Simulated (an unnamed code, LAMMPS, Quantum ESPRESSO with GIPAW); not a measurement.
# 29Si and 11B NMR of a model of borosilicate glass, part 2 of 2

LAMMPS, the unnamed code and Quantum ESPRESSO with GIPAW; PBE.

So far. Step 3 (Electric field gradients): The largest coupling is 7.7 MHz, on O19 (bridging B-O-Si).

**6. NMR parameters atom by atom**

To read the numbers as a spectroscopist would, each atom is sorted by its first and second neighbours.

Shifts follow from reference lines fitted to measured solids with this functional and these files. 29Si: δ = (307.6 − σ) / 1.246, zero at TMS, fitted to 11 measured sites in Al2Si2O5(OH)4, Al2SiO5, BaSiO3, Li2Si2O5, LiAlSi2O6, Mg3Si4O10(OH)2, Na2Si2O5, SiO2 and SrLi2SiO4 and others, with a scatter of 1.4 ppm (standard error over the points kept); 11B: δ = (94.1 − σ) / 0.982, zero at BF3·OEt2, fitted to 4 measured sites in BN, Ca(BH4)2, CaB2Si2O8 and Na2Al2B2O7, with a scatter of 0.19 ppm (standard error over the points kept). Those crystals were relaxed in atoms and cell by the unnamed code on the PAW set used for this model (soft_1). The σ that goes into the lines is σ_iso plus the shape term of a spherical sample, 7.1 ppm here. No line is used for 43Ca: fewer than four measured compounds were at hand. The silicon line rests on four-coordinate oxides alone. NaBH4 (an ordered model of a disordered phase, 8 ppm off the line) was left out of the boron fit. Of the shifts, some of 29Si (fitted from -108.5 to -68 ppm) lie beyond the fitted range, where the error can exceed the scatter.

The shieldings hold no macroscopic shape term. Neighbours count within bond cut-offs, each next neighbour once, also across a shared edge; Qn counts bridges to any network cation, and angles are those at anions between two network cations; modifiers count anions within a fixed reach (Li 2.6, Na and Ca 3.0, Sr 3.2, Ba 3.4, K 3.45 Å to O), and bonds to H stay out of an anion's mean; (×n) marks like atoms. Qn is a tetrahedron with n bridging anions; a number in brackets is a coordination number. C_Q is for 11B, 17O and 43Ca.

```
atom       surroundings         further  mean bond (Å)  bridge angle (°)  σ_iso (ppm)  span (ppm)  δ_iso (ppm)  C_Q (MHz)   η_Q
 Si1                 Q4  next 3 B, 1 Si          1.628               147        441.7        51.0       -113.3          -     -
 Si2                 Q3  next 1 B, 2 Si          1.637               130        415.6       100.8        -92.4          -     -
 Si3                 Q4  next 3 B, 1 Si          1.636               139        431.9        17.1       -105.5          -     -
 Si4                 Q4  next 2 B, 2 Si          1.637               141        430.2        17.0       -104.1          -     -
  B5               B[4]  next 1 B, 3 Si          1.486               141         89.7        14.2         -2.8      -0.44  0.74
  B6               B[3]        next 2 B          1.380               127         71.5        50.0         15.8       2.31  0.57
  B7               B[3]  next 1 B, 1 Si          1.380               152         73.8        46.0         13.4       2.30  0.52
  B8               B[3]  next 1 B, 2 Si          1.371               144         77.0         6.3         10.2       2.48  0.11
  B9               B[3]  next 1 B, 2 Si          1.373               135         72.8         8.6         14.5       2.80  0.10
 B10               B[3]  next 2 B, 1 Si          1.374               139         76.0         8.3         11.2       2.30  0.18
Ca11              Ca[6]               -          2.443                 -         1075         110            -      -6.41  0.32
Ca12              Ca[7]               -          2.514                 -         1111         116            -       5.50  0.36
 O13  non-bridging Si-O       near 2 Ca          1.588                 -        116.0        81.7            -      -2.65  0.64
 O14   non-bridging B-O       near 2 Ca          1.345                 -         88.7       143.4            -       3.99  0.63
 O15     bridging B-O-B               -          1.377               137        155.4       207.3            -      -6.48  0.73
 O16   bridging Si-O-Si       near 1 Ca          1.670               126        182.7        64.5            -      -4.93  0.76
 O17    bridging B-O-Si       near 2 Ca          1.573               141        183.1        66.1            -      -6.40  0.47
 O18     bridging B-O-B               -          1.395               130        153.0       158.8            -      -5.95  0.62
 O19    bridging B-O-Si               -          1.500               161        216.9        58.6            -      -7.66  0.08
 O20   bridging Si-O-Si               -          1.640               125        192.7        64.6            -      -5.35  0.53
 O21    bridging B-O-Si               -          1.506               120        166.1       140.0            -       6.21  0.82
 O22    bridging B-O-Si               -          1.495               156        177.7       129.8            -      -6.95  0.66
 O23     bridging B-O-B       near 1 Ca          1.423               139        138.0       133.2            -      -6.20  0.07
 O24    bridging B-O-Si               -          1.503               140        170.0       151.5            -      -6.32  0.75
 O25   bridging Si-O-Si               -          1.642               142        207.0        82.5            -      -6.30  0.14
 O26    bridging B-O-Si               -          1.491               160        171.9       129.1            -      -6.72  0.54
 O27    bridging B-O-Si               -          1.507               142        186.0       112.4            -      -6.56  0.43
 O28    bridging B-O-Si       near 2 Ca          1.610               122        166.7        45.5            -      -5.36  0.56
 O29   non-bridging B-O       near 2 Ca          1.329                 -         50.7       205.1            -       3.37  0.71
 O30    bridging B-O-Si               -          1.499               174        191.8        97.8            -      -7.24  0.48
 O31     bridging B-O-B       near 1 Ca          1.402               125        146.6        71.5            -      -5.64  0.74
```

Gathered by surroundings (P_Q = |C_Q| (1 + η²/3)^½):

```
nucleus       surroundings  atoms  scale  mean (ppm)       range (ppm)  mean P_Q (MHz)
   29Si                 Q3      1  δ_iso       -92.4                 -               -
   29Si                 Q4      3  δ_iso      -107.6  -113.3 to -104.1               -
    11B               B[3]      5  δ_iso        13.0      10.2 to 15.8            2.49
    11B               B[4]      1  δ_iso        -2.8                 -            0.48
    17O   non-bridging B-O      2  σ_iso        69.7      50.7 to 88.7            3.94
    17O  non-bridging Si-O      1  σ_iso       116.0                 -            2.83
    17O     bridging B-O-B      4  σ_iso       148.2    138.0 to 155.4            6.42
    17O    bridging B-O-Si      9  σ_iso       181.1    166.1 to 216.9            6.94
    17O   bridging Si-O-Si      3  σ_iso       194.1    182.7 to 207.0            5.77
   43Ca              Ca[6]      1  σ_iso        1075                 -            6.52
   43Ca              Ca[7]      1  σ_iso        1111                 -            5.62
```

Simulated spectrum: 29Si MAS at 15 kHz, 11.7 T (99.0 MHz), lines broadened by 6 ppm; rigid lattice, with dipolar and J couplings left out.

δ (ppm), intensity and a bar:
```
    -67.5       0.00 
    -69.6       0.00 
    -71.6       0.00 
    -73.6       0.00 
    -75.6       0.01 
    -77.7       0.01 
    -79.7       0.01 
    -81.7       0.01 
    -83.7       0.02 #
    -85.7       0.04 #
    -87.8       0.12 ###
    -89.8       0.31 #########
    -91.8       0.50 ###############
    -92.5       0.52 ###############
    -93.8       0.44 #############
    -95.8       0.23 #######
    -97.9       0.13 ####
    -99.9       0.23 #######
   -101.9       0.56 #################
   -103.9       0.95 ############################
   -104.8       1.00 ##############################
   -105.9       0.91 ###########################
   -108.0       0.56 #################
   -110.0       0.39 ############
   -112.0       0.50 ###############
   -113.2       0.54 ################
   -114.0       0.51 ###############
   -116.0       0.30 #########
   -118.1       0.11 ###
   -120.1       0.04 #
   -122.1       0.02 #
   -124.1       0.01 
   -126.1       0.01 
   -128.2       0.01 
   -130.2       0.01 
   -132.2       0.01 
   -134.2       0.00 
   -136.3       0.00 
   -138.1       0.00
```

Well-separated maxima, weaker and overlapping ones left out (ppm: height): -92.5: 0.52, -104.8: 1.00, -113.2: 0.54.

Simulated spectrum: 11B fast MAS, 20 T (273.3 MHz), central transition to second order, lines broadened by 0.6 ppm; rigid lattice, with dipolar and J couplings and satellite transitions left out.

δ (ppm), intensity and a bar:
```
     18.8       0.00 
     18.1       0.00 
     17.4       0.00 
     16.7       0.00 
     16.0       0.02 #
     15.3       0.14 ####
     14.6       0.22 #######
     13.8       0.35 ###########
     13.3       0.56 #################
     13.1       0.54 ################
     12.4       0.45 ##############
     11.7       0.44 #############
     11.0       0.49 ###############
     10.5       0.60 ##################
     10.3       0.55 #################
      9.6       0.47 ##############
      9.2       0.55 ################
      8.8       0.51 ###############
      8.1       0.31 #########
      7.4       0.25 ########
      6.7       0.13 ####
      6.0       0.03 #
      5.3       0.02 #
      4.6       0.00 
      3.8       0.00 
      3.1       0.00 
      2.4       0.00 
      1.7       0.00 
      1.0       0.00 
      0.3       0.00 
     -0.4       0.00 
     -1.2       0.01 
     -1.9       0.02 #
     -2.6       0.59 ##################
     -2.8       1.00 ##############################
     -3.3       0.25 #######
     -4.0       0.01 
     -4.7       0.01 
     -5.4       0.00 
     -6.1       0.00
```

Well-separated maxima, weaker and overlapping ones left out (ppm: height): 13.3: 0.56, 10.5: 0.60, 9.2: 0.55, -2.8: 1.00.

**7. Beside measured glasses**

The compositions differ from the model's, so these are comparisons of like units and no test of the model as a whole.

```
nucleus  unit  quantity  model, mean  atoms  measured                                      in                                                                                                                                                                              source
    11B  B[3]     δ_iso     13.0 ppm      5  17.4 ppm  0.124Na2O–0.124CaO–0.501B2O3–0.251SiO2  “Improved Magnetization Transfers among Quadrupolar Nuclei in Two-Dimensional Homonuclear Correlation NMR Experiments Applied to Inorganic Network Structures” (2020; pmc:7024165)
    11B  B[3]       P_Q     2.49 MHz      5  2.66 MHz  0.124Na2O–0.124CaO–0.501B2O3–0.251SiO2  “Improved Magnetization Transfers among Quadrupolar Nuclei in Two-Dimensional Homonuclear Correlation NMR Experiments Applied to Inorganic Network Structures” (2020; pmc:7024165)
    11B  B[4]     δ_iso     -2.8 ppm      1   0.4 ppm  0.124Na2O–0.124CaO–0.501B2O3–0.251SiO2  “Improved Magnetization Transfers among Quadrupolar Nuclei in Two-Dimensional Homonuclear Correlation NMR Experiments Applied to Inorganic Network Structures” (2020; pmc:7024165)
```

**8. Summary of results**

| Item | Value |
| --- | --- |
| non-bridging anions per network cation | 0.30 |
| share of four-coordinate boron | 1 of 6 |
| 29Si in Q3 | 1 atom, mean δ_iso -92.4 ppm |
| 29Si in Q4 | 3 atoms, mean δ_iso -107.6 ppm |
| 11B, B with 3 neighbours | 5 atoms, mean δ_iso 13.0 ppm, mean P_Q 2.49 MHz |
| 11B, B with 4 neighbours | 1 atom, mean δ_iso -2.8 ppm, mean P_Q 0.48 MHz |
| 17O, non-bridging B-O | 2 atoms, mean σ_iso 69.7 ppm, mean P_Q 3.94 MHz |
| 17O, non-bridging Si-O | 1 atom, mean σ_iso 116.0 ppm, mean P_Q 2.83 MHz |
| 17O, bridging B-O-B | 4 atoms, mean σ_iso 148.2 ppm, mean P_Q 6.42 MHz |
| 17O, bridging B-O-Si | 9 atoms, mean σ_iso 181.1 ppm, mean P_Q 6.94 MHz |
| 17O, bridging Si-O-Si | 3 atoms, mean σ_iso 194.1 ppm, mean P_Q 5.77 MHz |
| 43Ca, Ca with 6 neighbours | 1 atom, mean σ_iso 1075 ppm, mean P_Q 6.52 MHz |
| 43Ca, Ca with 7 neighbours | 1 atom, mean σ_iso 1111 ppm, mean P_Q 5.62 MHz |

What this shows: The 31 atoms fall into 11 classes of surroundings; 29Si covers δ_iso -113.3 to -92.4 ppm over Q3 and Q4. The mean 29Si shift falls with the number of bridging anions, by 15 ppm per bridge from Q3 to Q4, the order on which Qn assignments rest, though the sites also differ in their next neighbours, which move the shift too. Higher coordination shields B: the mean shift drops by 16 ppm for each further neighbour, judged on single atoms in some classes. Planar BO3 has the far larger coupling (P_Q 2.5 against 0.5 MHz), which broadens its line and pulls it towards the narrow BO4 line, the more so the weaker the magnet. Non-bridging oxygens have smaller couplings than bridging ones (mean P_Q 3.6 against 6.6 MHz), as their bonds to the modifiers are more ionic. The cell shrank by 2.8 % in volume. Of the shifts compared, 11B in B[3] lies farthest from the measured value, by 4.4 ppm, and 11B in B[4] nearest, by 3.2 ppm. The shares of structural units belong to this one small cell, cooled at 20 K/ps, and are not those of a real glass; strain and the lack of motion tend to raise C_Q of tetrahedral and modifier sites. In tests on four oxide crystals this set-up gave field gradients 4 to 9 % above those of a second PAW code at oxygen, and 6 % below at Al in corundum. Semilocal functionals place the empty d states of Ca too low, which deshields neighbouring O and F too much. The k mesh (2×2×2, shifted) is coarse and was not converged for this cell.

Measured cost of this study's runs, whether or not they are used above (Ca2Si4B6O19, 31 atoms), on shared hosts:

| program | run | level | k-mesh | cutoff | hardware | wall time |
| --- | --- | --- | --- | --- | --- | --- |
| unnamed code | cell relaxation | PBE | 2×2×2 | 420 eV | 4 threads of Arm Neoverse V1 | 3.5 min |
| unnamed code | SCF and fields at the nuclei | PBE | 2×2×2 | 420 eV | 4 threads of Arm Neoverse V1 | 14 s |

Each time is that of one step. Some steps read the files of earlier runs, which need not all be listed here.

[Logs are printed without paths, hosts, clocks, repeated set-up lines and the standing remarks that a program may print on its own settings, such as how far it seeks lower states.]

[Hosts, paths, dates, database ids (printed as entryN), source tags and the programs' standing remarks are cut or masked in the printed files.]

[Where a shifted k mesh is named, it is that of the shielding runs; field gradients and relaxations by the unnamed code can have run on the unshifted mesh.]

[This study's Quantum ESPRESSO runs used a patched development version (8.0dev).]
